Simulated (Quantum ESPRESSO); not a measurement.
# Monolayer SrPb2N2: surface electronic structure, part 5 of 10

How far below the vacuum do the levels of monolayer SrPb2N2 lie, and where along the normal do they sit?

Quantum ESPRESSO 7.5; DFT, PBEsol, plane waves, ultrasoft GBRV pseudopotentials, scalar-relativistic (the session's first sound run).

So far. Step 2 (The crystal that the slab is cut from): At this level the gap is 0.32 eV on the k-mesh of the self-consistent run, which can miss the band edges.

**6. Projected DOS and spectra (continued)**

Sums over each group's atoms; left-over states aren't shared out by site. Site centres, by row:

```tsv
group	element	shell	occupied states	centre of occupied part (eV)	centre up to the window's top (eV)
layer 1	Pb	5d	9.984	-15.65	-15.63
layer 1	Pb	6s	1.564	-6.217	-5.073
layer 1	Pb	6p	1.739	-3.345	0.6742
layer 2	N	2s	1.527	-11.48	-9.258
layer 2	N	2p	4.036	-2.253	-1.036
layer 3	Sr	5s	0.3023	-8.161	-5.013
layer 3	Sr	4p	5.258	-15.39	-15.39
layer 3	Sr	5p	1.236	-9.887	-8.124
layer 3	Sr	4d	1.416	-6.26	-0.07008
other layers	N	2s	1.527	-11.48	-9.258
other layers	N	2p	4.036	-2.253	-1.036
other layers	Pb	5d	9.984	-15.65	-15.63
other layers	Pb	6s	1.564	-6.217	-5.073
other layers	Pb	6p	1.739	-3.345	0.6742
```

Recipe: projected DOS times atomic cross section and asymmetry factor (linear light, 30° from the polarisation), occupied states only, a Lorentzian width of 0.05 eV growing by 0.05 eV per eV of binding energy, and a resolution of 0.35 eV. Each atom is damped by exp[−depth/(λ cos θ)], θ = 0° from the normal, λ from the universal curve. Curves are cut 10 eV under the photon energy, above any shell that the free atom's threshold puts out of reach, or at the lower edge of the window: 10.5 eV at 21.2 eV, 18.3 eV at 100 eV, 18.3 eV at 1486.7 eV, 18.3 eV at 2150 eV and 18.3 eV at 5414.7 eV. Matrix elements of the solid and inelastic losses aren't modelled, nor non-dipole terms, which matter above 3 keV.

Share of each shell in the spectrum's area (%), by photon energy:

```tsv
shell	21.2 eV	100 eV	1486.7 eV	2150 eV	5414.7 eV
Pb 5d	0.0	76.3	82.1	84.2	84.0
Pb 6s	2.8	0.4	2.0	2.3	4.3
Pb 6p	12.9	0.4	1.2	1.4	2.5
N 2s	0.0	8.0	2.5	1.8	1.1
N 2p	77.7	13.3	0.2	0.1	0.0
Sr 4p	0.0	1.4	11.5	10.0	7.9
Sr 4d	6.5	0.1	0.4	0.2	0.1
```

Cross sections used, in Mb an electron:

```tsv
shell	21.2 eV	100 eV	1486.7 eV	2150 eV	5414.7 eV
Pb 5d	-	0.35	0.0037	0.0018	2.0e-4
Pb 6s	0.31	0.014	4.9e-4	2.7e-4	5.5e-5
Pb 6p	0.99	0.014	2.8e-4	1.6e-4	3.0e-5
N 2s	-	0.23	5.8e-4	2.1e-4	1.4e-5
N 2p	3.1	0.17	2.8e-5	6.9e-6	1.8e-7
Sr 4p	-	0.056	0.0018	7.7e-4	7.3e-5
Sr 4d	2.5	0.023	2.4e-4	7.3e-5	2.6e-6
```

**7. Bands by layer**

The bands are solved at chosen points on the fixed potential, and their plane-wave coefficients give each state's share by layer.

The input, bands.in:

```
&control
  calculation = 'bands'
  prefix = 'pes'
  outdir = './tmp'
  pseudo_dir = './pp'
  verbosity = 'high'
/
&system
  ibrav = 0
  nat = 5
  ntyp = 3
  ecutwfc = 40.0
  ecutrho = 200.0
  occupations = 'smearing'
  nbnd = 32
  smearing = 'fd'
  degauss = 0.00147
/
&electrons
  conv_thr = 3e-08
  mixing_beta = 0.3
  electron_maxstep = 120
  mixing_mode = 'local-TF'
  diago_full_acc = .true.
/
ATOMIC_SPECIES
Pb 207.2000 pb_pbesol_v1.uspp.F.UPF
N 14.0070 n_pbesol_v1.2.uspp.F.UPF
Sr 87.6200 sr_pbesol_v1.uspp.F.UPF
CELL_PARAMETERS angstrom
 3.504228780 0.000000000 0.000000000
 -1.752114390 3.034751150 0.000000000
 0.000000000 0.000000000 20.807360460
ATOMIC_POSITIONS crystal
Pb 0.333333330 0.666666670 0.638475230
N 0.666666670 0.333333330 0.577171420
Sr 0.000000000 0.000000000 0.500000000
N 0.333333330 0.666666670 0.422828580
Pb 0.666666670 0.333333330 0.361524770
K_POINTS crystal
48
 0.33333333 0.33333333 0.00000000 1
 0.31666667 0.31666667 0.00000000 1
 0.30000000 0.30000000 0.00000000 1
 0.28333333 0.28333333 0.00000000 1
 0.26666667 0.26666667 0.00000000 1
 0.25000000 0.25000000 0.00000000 1
 ! [... 40 more points ...]
 0.36666667 0.26666667 0.00000000 1
 0.35000000 0.30000000 0.00000000 1
```

The run is started by

```
$ OMP_NUM_THREADS=1 mpirun -n 4 pw.x -nk 4 -in bands.in > bands.out
```

Log:

```text
[banner, memory and clock lines left out]
Program PWSCF v.7.5 starts

          URL

     Atomic positions and unit cell read from directory:
     ./tmp/pes.save/

     Message from routine setup:
     using ibrav=0 with symmetry is DISCOURAGED, use correct ibrav instead

     G-vector sticks info

     bravais-lattice index     =            0
     lattice parameter (alat)  =       6.6220  a.u.
     unit-cell volume          =    1493.2383 (a.u.)^3
     number of atoms/cell      =            5
     number of atomic types    =            3
     number of electrons       =        48.00
     number of Kohn-Sham states=           32
     kinetic-energy cutoff     =      40.0000  Ry
     charge density cutoff     =     200.0000  Ry
     Exchange-correlation= SLA  PW   PSX  PSC
                           (   1   4  10   8   0   0   0)

     celldm(1)=   6.622033  celldm(2)=   0.000000  celldm(3)=   0.000000
     celldm(4)=   0.000000  celldm(5)=   0.000000  celldm(6)=   0.000000

     crystal axes: (cart. coord. in units of alat)
               a(1) = (   1.000000   0.000000   0.000000 )
               a(2) = (  -0.500000   0.866025   0.000000 )
               a(3) = (   0.000000   0.000000   5.937786 )

     reciprocal axes: (cart. coord. in units 2 pi/alat)
               b(1) = (  1.000000  0.577350 -0.000000 )
               b(2) = (  0.000000  1.154701  0.000000 )
               b(3) = (  0.000000 -0.000000  0.168413 )

     PseudoPot. # 1 for Pb read from file:
     ./pp/pb_pbesol_v1.uspp.F.UPF
     Pseudo is Ultrasoft + core correction, Zval = 14.0
     Generated by new atomic code, or converted to UPF format
     Using radial grid of  899 points,  6 beta functions with:
                l(1) =   0
                l(2) =   0
                l(3) =   1
                l(4) =   1
                l(5) =   2
                l(6) =   2
     Q(r) pseudized with  6 coefficients,  rinner =    1.000   1.000   1.000
                                                       1.000   1.000

     PseudoPot. # 2 for N  read from file:
     ./pp/n_pbesol_v1.2.uspp.F.UPF
     Pseudo is Ultrasoft + core correction, Zval =  5.0
     Generated by new atomic code, or converted to UPF format
     Using radial grid of  729 points,  4 beta functions with:
                l(1) =   0
                l(2) =   0
                l(3) =   1
                l(4) =   1
     Q(r) pseudized with  8 coefficients,  rinner =    0.900   0.900   0.900

     PseudoPot. # 3 for Sr read from file:
     ./pp/sr_pbesol_v1.uspp.F.UPF
     Pseudo is Ultrasoft + core correction, Zval = 10.0
     Generated by new atomic code, or converted to UPF format
     Using radial grid of  883 points,  6 beta functions with:
                l(1) =   0
                l(2) =   0
                l(3) =   1
                l(4) =   1
                l(5) =   2
                l(6) =   2
     Q(r) pseudized with  6 coefficients,  rinner =    1.400   1.400   1.400
                                                       1.400   1.400

     atomic species   valence    mass     pseudopotential
     Pb               14.00   207.20000     Pb( 1.00)
     N                 5.00    14.00700     N ( 1.00)
     Sr               10.00    87.62000     Sr( 1.00)

     12 Sym. Ops., with inversion, found

                                    s                        frac. trans.

      isym =  1     identity

 cryst.   s( 1) = (     1          0          0      )
                  (     0          1          0      )
                  (     0          0          1      )

 cart.    s( 1) = (  1.0000000 -0.0000000  0.0000000 )
                  (  0.0000000  1.0000000  0.0000000 )
                  (  0.0000000  0.0000000  1.0000000 )

      isym =  2     180 deg rotation - cart. axis [1,0,0]

 cryst.   s( 2) = (     1          0          0      )
                  (    -1         -1          0      )
                  (     0          0         -1      )

 cart.    s( 2) = (  1.0000000 -0.0000000  0.0000000 )
                  (  0.0000000 -1.0000000  0.0000000 )
                  (  0.0000000  0.0000000 -1.0000000 )

      isym =  3     120 deg rotation - cryst. axis [0,0,1]

 cryst.   s( 3) = (     0          1          0      )
                  (    -1         -1          0      )
                  (     0          0          1      )

 cart.    s( 3) = ( -0.5000000 -0.8660254  0.0000000 )
                  (  0.8660254 -0.5000000  0.0000000 )
                  (  0.0000000  0.0000000  1.0000000 )

      isym =  4     120 deg rotation - cryst. axis [0,0,-1]

 cryst.   s( 4) = (    -1         -1          0      )
                  (     1          0          0      )
                  (     0          0          1      )

 cart.    s( 4) = ( -0.5000000  0.8660254  0.0000000 )
                  ( -0.8660254 -0.5000000  0.0000000 )
                  (  0.0000000  0.0000000  1.0000000 )

      isym =  5     180 deg rotation - cryst. axis [0,1,0]

 cryst.   s( 5) = (    -1         -1          0      )
[...]
cart.    s( 5) = ( -0.5000000 -0.8660254  0.0000000 )
[...]
isym =  6     180 deg rotation - cryst. axis [1,1,0]

 cryst.   s( 6) = (     0          1          0      )
[...]
cart.    s( 6) = ( -0.5000000  0.8660254  0.0000000 )
[...]
isym =  7     inversion

 cryst.   s( 7) = (    -1          0          0      )
[...]
cart.    s( 7) = ( -1.0000000  0.0000000  0.0000000 )
[...]
isym =  8     inv. 180 deg rotation - cart. axis [1,0,0]

 cryst.   s( 8) = (    -1          0          0      )
[...]
cart.    s( 8) = ( -1.0000000  0.0000000  0.0000000 )
[...]
isym =  9     inv. 120 deg rotation - cryst. axis [0,0,1]

 cryst.   s( 9) = (     0         -1          0      )
[...]
cart.    s( 9) = (  0.5000000  0.8660254  0.0000000 )
[...]
isym = 10     inv. 120 deg rotation - cryst. axis [0,0,-1]

 cryst.   s(10) = (     1          1          0      )
[...]
cart.    s(10) = (  0.5000000 -0.8660254  0.0000000 )
[...]
isym = 11     inv. 180 deg rotation - cryst. axis [0,1,0]

 cryst.   s(11) = (     1          1          0      )
                  (     0         -1          0      )
                  (     0          0          1      )

 cart.    s(11) = (  0.5000000  0.8660254  0.0000000 )
                  (  0.8660254 -0.5000000  0.0000000 )
                  (  0.0000000  0.0000000  1.0000000 )

      isym = 12     inv. 180 deg rotation - cryst. axis [1,1,0]

 cryst.   s(12) = (     0         -1          0      )
[...]
4        N      tau(   4) = (  0.3333333  0.6666667  0.4228286  )
         5        Pb     tau(   5) = (  0.6666667  0.3333333  0.3615248  )

     number of k points=    48  Fermi-Dirac smearing, width (Ry)=  0.0015
                       cart. coord. in units 2pi/alat
        k(    1) = (   0.3333333   0.5773503   0.0000000), wk =   0.0416667
        k(    2) = (   0.3166667   0.5484828   0.0000000), wk =   0.0416667
        k(    3) = (   0.3000000   0.5196152   0.0000000), wk =   0.0416667
        k(    4) = (   0.2833333   0.4907477   0.0000000), wk =   0.0416667
        k(    5) = (   0.2666667   0.4618802   0.0000000), wk =   0.0416667
        k(    6) = (   0.2500000   0.4330127   0.0000000), wk =   0.0416667
        k(    7) = (   0.2333333   0.4041452   0.0000000), wk =   0.0416667
        k(    8) = (   0.2166667   0.3752777   0.0000000), wk =   0.0416667
        k(    9) = (   0.2000000   0.3464102   0.0000000), wk =   0.0416667
        k(   10) = (   0.1833333   0.3175426   0.0000000), wk =   0.0416667
        k(   11) = (   0.1666667   0.2886751   0.0000000), wk =   0.0416667
        k(   12) = (   0.1500000   0.2598076   0.0000000), wk =   0.0416667
        k(   13) = (   0.1333333   0.2309401   0.0000000), wk =   0.0416667
        k(   14) = (   0.1166667   0.2020726   0.0000000), wk =   0.0416667
        k(   15) = (   0.1000000   0.1732051   0.0000000), wk =   0.0416667
        k(   16) = (   0.0833333   0.1443376   0.0000000), wk =   0.0416667
[...]
cryst. coord.
[...]
k(   41) = (   0.4666667   0.0666667   0.0000000), wk =   0.0416667
        k(   42) = (   0.4500000   0.1000000   0.0000000), wk =   0.0416667
        k(   43) = (   0.4333333   0.1333333   0.0000000), wk =   0.0416667
        k(   44) = (   0.4166667   0.1666667   0.0000000), wk =   0.0416667
        k(   45) = (   0.4000000   0.2000000   0.0000000), wk =   0.0416667
        k(   46) = (   0.3833333   0.2333333   0.0000000), wk =   0.0416667
        k(   47) = (   0.3666667   0.2666667   0.0000000), wk =   0.0416667
        k(   48) = (   0.3500000   0.3000000   0.0000000), wk =   0.0416667

     Dense  grid:    71295 G-vectors     FFT dimensions: (  30,  30, 180)

     Smooth grid:    51057 G-vectors     FFT dimensions: (  27,  27, 160)

     Dynamical RAM for                 wfc:       3.11 MB

     Dynamical RAM for     wfc (w. buffer):       3.11 MB

     Dynamical RAM for           str. fact:       3.26 MB

     Dynamical RAM for           local pot:       0.00 MB

     Dynamical RAM for          nlocal pot:       6.81 MB

     Dynamical RAM for                qrad:       3.41 MB

     Dynamical RAM for          rho,v,vnew:       6.97 MB

     Dynamical RAM for           G-vectors:       4.47 MB

     Dynamical RAM for          h,s,v(r/c):       0.19 MB

     Dynamical RAM for          <psi|beta>:       0.03 MB

     Dynamical RAM for                 psi:       6.23 MB

     Dynamical RAM for                hpsi:       6.23 MB

     Dynamical RAM for                spsi:       6.23 MB

     Dynamical RAM for      wfcinit/wfcrot:       6.25 MB

     Dynamical RAM for           addusdens:      51.94 MB

     Check: negative core charge=   -0.000006

     The potential is recalculated from file :
     ./tmp/pes.save/charge-density

     negative rho (up, down):  9.853E-02 0.000E+00
     Starting wfcs are   39 randomized atomic wfcs

     Band Structure Calculation
     Davidson diagonalization with overlap

     Computing kpt #:     1  of    12 on this pool

     Computing kpt #:     2  of    12 on this pool

     Computing kpt #:     3  of    12 on this pool

     Computing kpt #:     4  of    12 on this pool

     Computing kpt #:     5  of    12 on this pool

     Computing kpt #:     6  of    12 on this pool

     Computing kpt #:     7  of    12 on this pool

     Computing kpt #:     8  of    12 on this pool

     Computing kpt #:     9  of    12 on this pool

     Computing kpt #:    10  of    12 on this pool

     Computing kpt #:    11  of    12 on this pool
     c_bands:  1 eigenvalues not converged

     Computing kpt #:    12  of    12 on this pool

     ethr =  6.25E-11,  avg # of iterations =101.3

     End of band structure calculation

          k = 0.3333 0.5774 0.0000 (  6348 PWs)   bands (ev):

   -31.1043 -14.4383 -14.4383 -14.0475 -13.9445 -13.9095 -13.9095 -13.8860
   -13.8817 -13.8500 -13.8500 -13.6588 -13.6588 -13.2280  -9.5942  -9.5942
    -5.1286  -5.1286  -1.5297  -0.8916  -0.1410  -0.1410   1.0685   1.0685
     4.5053   4.7812   5.6436   5.6436   7.2343   7.2343   8.2448   8.2448

          k = 0.3167 0.5485 0.0000 (  6371 PWs)   bands (ev):

   -31.1049 -14.4616 -14.4165 -14.0466 -13.9451 -13.9261 -13.9121 -13.8839
   -13.8761 -13.8488 -13.8421 -13.6835 -13.6233 -13.2303  -9.6479  -9.5587
    -5.1478  -5.1101  -1.4993  -0.9051  -0.1910  -0.0774   1.0276   1.1085
     4.5199   4.7369   5.6803   5.7002   7.0834   7.3200   8.2143   8.2173

          k = 0.3000 0.5196 0.0000 (  6383 PWs)   bands (ev):

   -31.1068 -14.4804 -14.4001 -14.0444 -13.9509 -13.9413 -13.9208 -13.8915
   -13.8691 -13.8397 -13.8286 -13.6971 -13.5799 -13.2375  -9.7129  -9.5518
    -5.1683  -5.0864  -1.4099  -0.9430  -0.1765  -0.0627   0.9979   1.1496
     4.5663   4.6498   5.7455   5.8630   6.9183   7.3221   8.0890   8.1500

          k = 0.2833 0.4907 0.0000 (  6365 PWs)   bands (ev):

   -31.1102 -14.4922 -14.3883 -14.0421 -13.9663 -13.9467 -13.9261 -13.8979
   -13.8701 -13.8320 -13.8136 -13.7023 -13.5301 -13.2504  -9.7871  -9.5783
    -5.1802  -5.0609  -1.2682  -0.9838  -0.1138  -0.1098   1.0063   1.1831
     4.5787   4.6368   5.8279   6.0812   6.7572   7.2668   7.9296   8.0167

          k = 0.2667 0.4619 0.0000 (  6365 PWs)   bands (ev):

[...]
k = 0.2500 0.4330 0.0000 (  6391 PWs)   bands (ev):

[...]
k = 0.2333 0.4041 0.0000 (  6389 PWs)   bands (ev):

[...]
k = 0.2167 0.3753 0.0000 (  6389 PWs)   bands (ev):

[...]
k = 0.2000 0.3464 0.0000 (  6379 PWs)   bands (ev):

[...]
k = 0.1833 0.3175 0.0000 (  6381 PWs)   bands (ev):

[...]
k = 0.1667 0.2887 0.0000 (  6373 PWs)   bands (ev):

[...]
k = 0.1500 0.2598 0.0000 (  6355 PWs)   bands (ev):

[...]
k = 0.1333 0.2309 0.0000 (  6361 PWs)   bands (ev):

[...]
k = 0.1167 0.2021 0.0000 (  6387 PWs)   bands (ev):

[...]
k = 0.1000 0.1732 0.0000 (  6399 PWs)   bands (ev):

[...]
k = 0.0833 0.1443 0.0000 (  6429 PWs)   bands (ev):

[...]
k = 0.4667 0.3464 0.0000 (  6352 PWs)   bands (ev):

[...]
k = 0.4500 0.3753 0.0000 (  6384 PWs)   bands (ev):

[...]
k = 0.4333 0.4041 0.0000 (  6380 PWs)   bands (ev):

[...]
k = 0.4167 0.4330 0.0000 (  6374 PWs)   bands (ev):

[...]
k = 0.4000 0.4619 0.0000 (  6368 PWs)   bands (ev):

[...]
k = 0.3833 0.4907 0.0000 (  6374 PWs)   bands (ev):

[...]
k = 0.3667 0.5196 0.0000 (  6378 PWs)   bands (ev):

   -31.1063 -14.4962 -14.3907 -14.0452 -13.9612 -13.9462 -13.9277 -13.8728
   -13.8552 -13.8496 -13.8271 -13.7035 -13.5707 -13.2350  -9.7252  -9.5232
    -5.1434  -5.1274  -1.4204  -0.9141  -0.3083   0.0614   1.0455   1.0795
     4.5160   4.6116   5.7417   5.9445   6.8062   7.3901   8.0927   8.4138

          k = 0.3500 0.5485 0.0000 (  6372 PWs)   bands (ev):

   -31.1048 -14.4652 -14.4137 -14.0467 -13.9446 -13.9316 -13.9120 -13.8776
   -13.8735 -13.8547 -13.8397 -13.6853 -13.6211 -13.2299  -9.6520  -9.5526
    -5.1399  -5.1200  -1.5004  -0.9003  -0.2265  -0.0441   1.0422   1.0909
     4.5133   4.7313   5.6559   5.7359   7.0524   7.3433   8.1808   8.2969

     XML data file, pseudopotentials, collected wavefunctions

                                        0.00s GPU  (    1213 calls)
```

It took 2 min on 4 MPI ranks of Arm Neoverse V1, shared host; 8.1 min of CPU time.

A(k,E), total over k along the path and E. Zero: valence-band maximum.

Ten even steps from '_' (0.01 eV⁻¹) to '@' (4.14 eV⁻¹), each cell a mean:
```
++====++++------**##++======++****++==..__..--====**++--==++
::--==**##++++%%@@##++======++**%%**--::--++==------++----::
..::++**##@@@@##++==++++**++++++======++--..________..++::..
**++--....::--::____..........__..--++--::..______::--::++**
::....::==++++++--______________::====::..::------..____..::
++++++++--..__..==++::______..====----==--..........::++++++
__________________::++==----++--..____..--++++==++++==::..__
______________________::----..______________..::..__________
____________________________________________________________
______________________........______________________________
______......::------==++****====--------::::::::::....______
++++++****++++++**##################**====----::::--==++++++
..::....::--==****##%%##**##%%##++++++++++********==--::::..
++++++==--==++======::......::--====--::::----====**++====++
------++##**==--::______________..--::----::::----::--==----
--==++++::....______________________::--==++==----==++++==--
--::..______________________________________............::--
____________________________________________________________
____________________________________________________________
____________________________________________________________
____________________________________________________________
____________________________________________________________
```
Columns: k along the path (Å⁻¹) from 0 to 2.83; rows upwards: E (eV) from -6.5 to 5.79.

A(k,E), top over k along the path and E. Zero: valence-band maximum.

Values in eV⁻¹, 12 rows by 16 columns, each cell a mean:
```
0.58 0.77 0.93 0.39 0.85 0.56 0.41 0.46 0.78 0.55 0.24 0.59 0.73 0.94 0.77 0.57
0.60 0.80 0.83 1.04 0.56 0.37 0.42 0.40 0.40 0.74 0.71 0.28 0.10 0.14 0.67 0.61
0.73 0.60 0.77 0.80 0.65 0.13 0.07 0.08 0.35 0.75 0.55 0.28 0.26 0.24 0.24 0.70
0.37 0.32 0.13 0.07 0.22 0.71 0.58 0.69 0.51 0.17 0.46 0.71 0.69 0.72 0.65 0.40
0.05 0.05 0.04 0.04 0.05 0.10 0.30 0.17 0.07 0.05 0.06 0.09 0.13 0.09 0.06 0.05
0.10 0.12 0.17 0.27 0.38 0.52 0.75 0.62 0.44 0.34 0.33 0.26 0.26 0.22 0.11 0.10
0.76 0.72 0.72 0.89 1.17 1.41 1.32 1.41 1.25 1.13 0.97 0.94 0.86 0.71 0.76 0.76
0.73 0.77 0.92 0.93 0.72 0.38 0.23 0.27 0.60 0.66 0.61 0.54 0.66 0.80 0.75 0.73
0.74 0.78 0.58 0.30 0.08 0.04 0.03 0.03 0.05 0.24 0.47 0.67 0.64 0.68 0.77 0.74
0.13 0.06 0.04 0.03 0.02 0.02 0.01 0.01 0.02 0.03 0.04 0.05 0.06 0.06 0.07 0.13
0.02 0.02 0.02 0.02 0.01 0.01 0.01 0.01 0.01 0.02 0.02 0.02 0.02 0.02 0.02 0.02
0.01 0.01 0.01 0.08 0.02 0.01 0.01 0.01 0.02 0.09 0.07 0.01 0.01 0.01 0.01 0.01
```
Columns: k along the path (Å⁻¹) from 0 to 2.83; rows upwards: E (eV) from -6.5 to 5.79.

A(k,E), middle over k along the path and E. Zero: valence-band maximum.

Values in eV⁻¹, 12 rows by 16 columns, each cell a mean:
```
0.59 0.47 0.41 0.40 0.70 0.65 0.44 0.54 0.56 0.38 0.12 0.17 0.18 0.21 0.25 0.56
0.23 0.46 0.67 0.69 0.43 0.34 0.35 0.34 0.37 0.43 0.33 0.11 0.05 0.12 0.45 0.24
0.14 0.11 0.13 0.12 0.11 0.04 0.03 0.03 0.07 0.17 0.27 0.36 0.40 0.36 0.10 0.14
0.05 0.05 0.03 0.02 0.04 0.11 0.09 0.10 0.08 0.04 0.12 0.21 0.21 0.20 0.13 0.06
0.01 0.01 0.02 0.02 0.02 0.03 0.05 0.04 0.02 0.02 0.02 0.03 0.04 0.03 0.02 0.01
0.03 0.04 0.07 0.13 0.17 0.17 0.19 0.18 0.17 0.15 0.12 0.07 0.05 0.05 0.03 0.03
0.19 0.23 0.29 0.33 0.39 0.45 0.46 0.46 0.41 0.38 0.31 0.26 0.22 0.20 0.21 0.19
0.34 0.28 0.21 0.22 0.25 0.23 0.20 0.21 0.25 0.18 0.15 0.13 0.17 0.22 0.27 0.34
0.12 0.15 0.16 0.11 0.03 0.02 0.02 0.02 0.02 0.09 0.16 0.22 0.21 0.20 0.16 0.12
0.02 0.01 0.01 0.01 0.01 0.01 0.01 0.01 0.01 0.01 0.01 0.02 0.02 0.02 0.02 0.02
0.01 0.00 0.00 0.01 0.00 0.00 0.00 0.00 0.00 0.01 0.01 0.01 0.01 0.01 0.01 0.01
0.00 0.00 0.00 0.01 0.00 0.00 0.00 0.00 0.00 0.01 0.01 0.00 0.00 0.00 0.00 0.00
```
Columns: k along the path (Å⁻¹) from 0 to 2.83; rows upwards: E (eV) from -6.5 to 5.79.

(Part 5 of 10 ends here.)

[Logs are printed without paths, hosts, clocks, repeated set-up lines and the standing remarks that a program may print on its own settings, such as how far it seeks lower states.]

[Hosts, paths, dates, database ids (printed as entryN), source tags and the programs' standing remarks are cut or masked in the printed files.]

[Maps of the electrostatic potential energy from the unnamed code leave out the sawtooth potential of an applied field or a dipole correction, so their vacuum need not be flat; work functions include it.]
